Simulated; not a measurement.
# ZnS: convergence and level of theory in optics, part 2 of 2

Aim: to see which settings the spectrum of ZnS depends on, and what each costs. The cell comes from an older database entry, whose edges can differ from later determinations, mostly by under a per cent.

DFT, PBE, plane-wave PAW, default files, scalar-relativistic, independent-particle optical response without local fields.

So far, electronic dielectric constant ε∞, mean over x, y and z (by symmetry where fewer were run): step 2 (spectrum) 6.30.

The database entry behind the starting cell differs from later determinations by our own check (about 0.1 % short), so it need not match the best structure at ambient conditions.

In doubt: masses and optical values from hybrid runs of this build are listed as unsure, which bears on optical spectra.

### 6. Functional r2SCAN

r2SCAN is a meta-GGA; through the kinetic-energy density it tends to open gaps somewhat over a GGA.

This step: DFT, r2SCAN, plane-wave PAW, default files, scalar-relativistic, independent-particle optical response without local fields.

input.yaml

```yaml
crystal:
  lattice:
    - [0.0, 2.702, 2.702]
    - [2.702, 0.0, 2.702]
    - [2.702, 2.702, 0.0]
  atoms:
    - { symbol: Zn, position: [0.75, 0.75, 0.75] }
    - { symbol: S, position: [0.0, 0.0, 0.0] }
kpoints:
  mp_grid: { grid: [7, 7, 7] }
scf:
  occupations: { method: fixed }
hamiltonian:
  xc: r2scan
  pseudopotentials: { kind: paw }
output:
  optics:
    e_range: [0, 20]
    de: 0.05
    sigma: 0.1
    nscf_kmesh: { grid: [8, 8, 8] }
    bands: { spectra_wanted_up_to: 20 }
```

On the command line:

```sh
> dft run input.yaml --threads 4 --pin off --max-ram 8192MiB --backend cpu --events-out ev --progress --plain --runs-dir out
```

Numbers of over 12 decimals in the logs are rounded to 6 here.

The program printed:

```text
[...]
Crystal: 2 atoms, lattice volume = 39.454 Å³
Basis set: ecut = 500 eV, 965 PW (Γ), exchange–correlation on 120×120×120 points (64 copies of the dense FFT grid, shifted against one another)
Bands: 13, of which v1, the nominal top of the filled ones, is band 9 counted from 1 (8 counted from 0)
[...]
k-points: 20 of 343 (time reversal used)
[...]
SCF 1 converged in 8 iterations: F = -4233.449127 eV  dr2 = 2.36e-12
[...]
SCF converged after 8 iterations
Free energy (F): -4233.449127 eV
[...]
Fermi energy:    5.509168 eV
[...]
(head of the table of spectra)
# eps_inf(xx yy zz) = 5.630576 5.630576 5.630576
# eps_inf_bands = all
# eps_inf_summed_bands(xx yy zz) = 5.570953 5.570953 5.570953
# eps_inf_completed(xx yy zz) = 5.630576 5.630576 5.630576
# k_sum = mesh_cells
# eps2_relative_error = 0.0015
# eps_inf_relative_error = 0.0037
# f_sum_n_eff(xx yy zz) = 9.303523 9.303523 9.303523 of n_electrons = 18.000000
# f_sum_n_eff_momentum_only(xx yy zz) = 9.198578 9.198578 9.198578
# n_bands = 30
# n_bands_set_by = photon_energy
# valid_up_to_ev = 32.861011
# evaluated_top_ev = 49.700000
# all_electron_strengths = true
# band_completion = completed
# lanczos_steps = 8
# wanted_up_to_ev = 20.000000
# change_inside_cells = 0.0003 (estimated)
```

It took 6.6 s on 4 threads of Arm Neoverse V2, shared host; peak memory 0.62 GiB; 24 s of CPU time.

Read-outs, printed or worked out from the files:

- electronic dielectric constant ε∞, mean over x, y and z (by symmetry where fewer were run): 5.631
- absorption onset, first axis (α over 10⁴ cm⁻¹, or the direct gap if that lies higher): 2.696 eV
- main peak of Im epsilon, first axis: 6.390 eV
- photocurrent from vertical transitions in a film 500 nm thick on a perfect mirror (two passes), AM1.5G, no front reflection, all carriers collected: 3.923 mA/cm²
- least direct gap on the mesh: 2.665 eV
- spectra valid up to: 32.86 eV
- program's estimate of the k-sum error in Im epsilon: 0.15 %
- electrons in the f-sum: 9.304

The Im ε has structure finer than the step of the table below, so its rows give means over 0.5 eV, whole bins alone (the curve runs from 0 to 20 eV). Peaks (eV: height): base run 5.95: 21.8, 7.40: 10.6; functional r2SCAN 6.40: 20.5, 7.85: 9.86.

The runs together. The Im ε by photon energy; means over each step:

| photon energy (eV) | base run | functional r2SCAN |
| --- | --- | --- |
| 1.5 | 0 | 0 |
| 2.0 | 0.115 | 0 |
| 2.5 | 0.823 | 0.0510 |
| 3.0 | 1.23 | 0.623 |
| 3.5 | 1.73 | 1.000 |
| 4.0 | 3.81 | 1.43 |
| 4.5 | 6.18 | 3.10 |
| 5.0 | 5.42 | 5.56 |
| 5.5 | 6.90 | 4.98 |
| 6.0 | 16.7 | 7.64 |
| 6.5 | 9.48 | 15.6 |
| 7.0 | 6.71 | 8.80 |
| 7.5 | 9.34 | 6.66 |
| 8.0 | 7.51 | 8.87 |
| 8.5 | 5.07 | 7.33 |
| 9.0 | 3.81 | 4.88 |
| 9.5 | 2.78 | 3.67 |
| 10.0 | 2.49 | 2.74 |
| 10.5 | 2.80 | 2.43 |
| 11.0 | 2.03 | 2.74 |
| 11.5 | 1.59 | 2.19 |
| 12.0 | 1.58 | 1.63 |
| 12.5 | 1.36 | 1.53 |
| 13.0 | 1.09 | 1.43 |
| 13.5 | 1.06 | 1.12 |
| 14.0 | 0.864 | 1.05 |
| 14.5 | 0.615 | 0.968 |
| 15.0 | 0.548 | 0.678 |
| 15.5 | 0.512 | 0.564 |
| 16.0 | 0.438 | 0.529 |
| 16.5 | 0.451 | 0.462 |
| 17.0 | 0.447 | 0.436 |
| 17.5 | 0.407 | 0.436 |
| 18.0 | 0.407 | 0.442 |
| 18.5 | 0.343 | 0.433 |
| 19.0 | 0.455 | 0.375 |
| 19.5 | 0.443 | 0.358 |

ε∞ goes from 6.30 to 5.63, the least direct gap goes from 2.11 to 2.66 eV, the onset goes from 2.14 to 2.70 eV and the main peak goes from 5.94 to 6.39 eV, at 1.6 times the base run's time.

### 7. Static response with local fields, r2SCAN

Perturbation theory gives the static response with local fields and the functional's kernel, and it needs no empty bands.

This step: DFT, r2SCAN, plane-wave PAW, default files, scalar-relativistic, static field response by perturbation theory with local fields.

input.yaml, the sections that differ from step 6:

```yaml
dielectric: {}
# crystal, kpoints, scf, hamiltonian: as in step 6
# output: removed
```

The program printed:

```text
[...]
Crystal: 2 atoms, lattice volume = 39.454 Å³
Basis set: ecut = 500 eV, 965 PW (Γ), exchange–correlation on 120×120×120 points (64 copies of the dense FFT grid, shifted against one another)
Bands: 13, of which v1, the nominal top of the filled ones, is band 9 counted from 1 (8 counted from 0)
[...]
k-points: 64 of 343 (irreducible under 4 space group operations, time reversal used)
[...]
SCF 1 converged in 8 iterations: F = -4233.449127 eV  dr2 = 2.27e-12
[...]
DFPT response loops at Γ: preconditioner auto → none (the input reference at scf.mixing.eps_inf says where Resta's filter doesn't serve); β = 0.50; Broyden in place of MSR1
[...]
Bands: 10, of which v1, the nominal top of the filled ones, is band 9 counted from 1 (8 counted from 0)
k-points: 60 of 512 (irreducible under 6 space group operations, time reversal used)
[...]
SCF 1 converged in 4 iterations: F = -4233.447888 eV  dr2 = 2.51e-9
[...]
SCF converged after 8 iterations
Free energy (F): -4233.449127 eV
[...]
Fermi energy:    5.509168 eV
[...]
ε∞ (high-frequency dielectric tensor):
[...]
solved inside a basis spanned on kpoints, on 8×8×8 k-points, its susceptibility summed on 12×12×12: ε∞ is read to err by 1.4e-2, Z* by 1.3e-2 e (field_mesh: kpoints solves on kpoints); Z* is corrected for what the basis lacks
```

It took 20 s on 4 threads; peak memory 0.76 GiB.

Read-outs, printed or worked out from the files:

- electronic dielectric constant ε∞, mean over x, y and z (by symmetry where fewer were run): 5.429

ε∞ with local fields:

```
5.43 0.00 0.00
0.00 5.43 0.00
0.00 0.00 5.43
```

Diagonal elements. Born, by row:

| atom | Z*xx (e) | Z*yy (e) | Z*zz (e) |
| --- | --- | --- | --- |
| Zn1 | 1.998 | 1.998 | 1.998 |
| S2 | -1.998 | -1.998 | -1.998 |

The ε∞ with local fields is isotropic, 5.43.

### 8. Cost and result

Missteps, static runs and runs along another axis are left out of this table.

Times are for 4 threads of Arm Neoverse V2, shared host. The series side by side:

| no. | run | electronic dielectric constant ε∞, mean over x, y and z (by symmetry where fewer were run) | least direct gap on the mesh (eV) | time | memory (GiB) |
| --- | --- | --- | --- | --- | --- |
| 1 | spectrum | 6.305 | 2.109 | 4.1 s | 0.51 |
| 2 | base functional on a coarse mesh, 7×7×7 (k not converged) | 6.409 | 2.108 | 1.2 s | 0.29 |
| 3 | hybrid HSE06 (k not converged) | 4.933 | 3.336 | 3.9 min | 1.2 |
| 4 | functional LDA | 6.703 | 1.857 | 4.1 s | 0.51 |
| 5 | functional r2SCAN | 5.631 | 2.665 | 6.6 s | 0.62 |

### 9. What came out

| Quantity | Value |
| --- | --- |
| electronic dielectric constant ε∞, mean over x, y and z (by symmetry where fewer were run) (independent particles) | 6.30 |
| absorption onset, first axis (α over 10⁴ cm⁻¹, or the direct gap if that lies higher) | 2.14 eV |
| main peak of Im epsilon, first axis | 5.94 eV |
| photocurrent from vertical transitions in a film 500 nm thick on a perfect mirror (two passes), AM1.5G, no front reflection, all carriers collected | 11.3 mA/cm² |
| electronic dielectric constant ε∞, mean over x, y and z (by symmetry where fewer were run) (static response with local fields, r2SCAN) | 5.43 |

ε∞ moves most in “hybrid HSE06, against base functional on a coarse mesh, 7×7×7” (-23 %), “functional r2SCAN” (-11 %) and “functional LDA” (+6 %). The absorption coefficient passes 10⁴ cm⁻¹ at 2.14 eV, inside the visible range. Across the runs of step 8 the electronic dielectric constant ε∞, mean over x, y and z (by symmetry where fewer were run) runs from 4.93 (hybrid HSE06 (k not converged)) to 6.70 (functional LDA), while the wall time spans a factor of 188. In the base spectrum excitons and phonon-assisted transitions are missing, and so are local fields; PBE gaps are as a rule too small, which pulls the onset down and ε∞ up. In the base run ε includes the program's bounded estimate of what the bands above those summed add.

[Logs are printed without paths, hosts, clocks, repeated set-up lines and the standing remarks that a program may print on its own settings, such as how far it seeks lower states.]

[Hosts, paths, dates, database ids (printed as entryN), source tags and the programs' standing remarks are cut or masked in the printed files.]
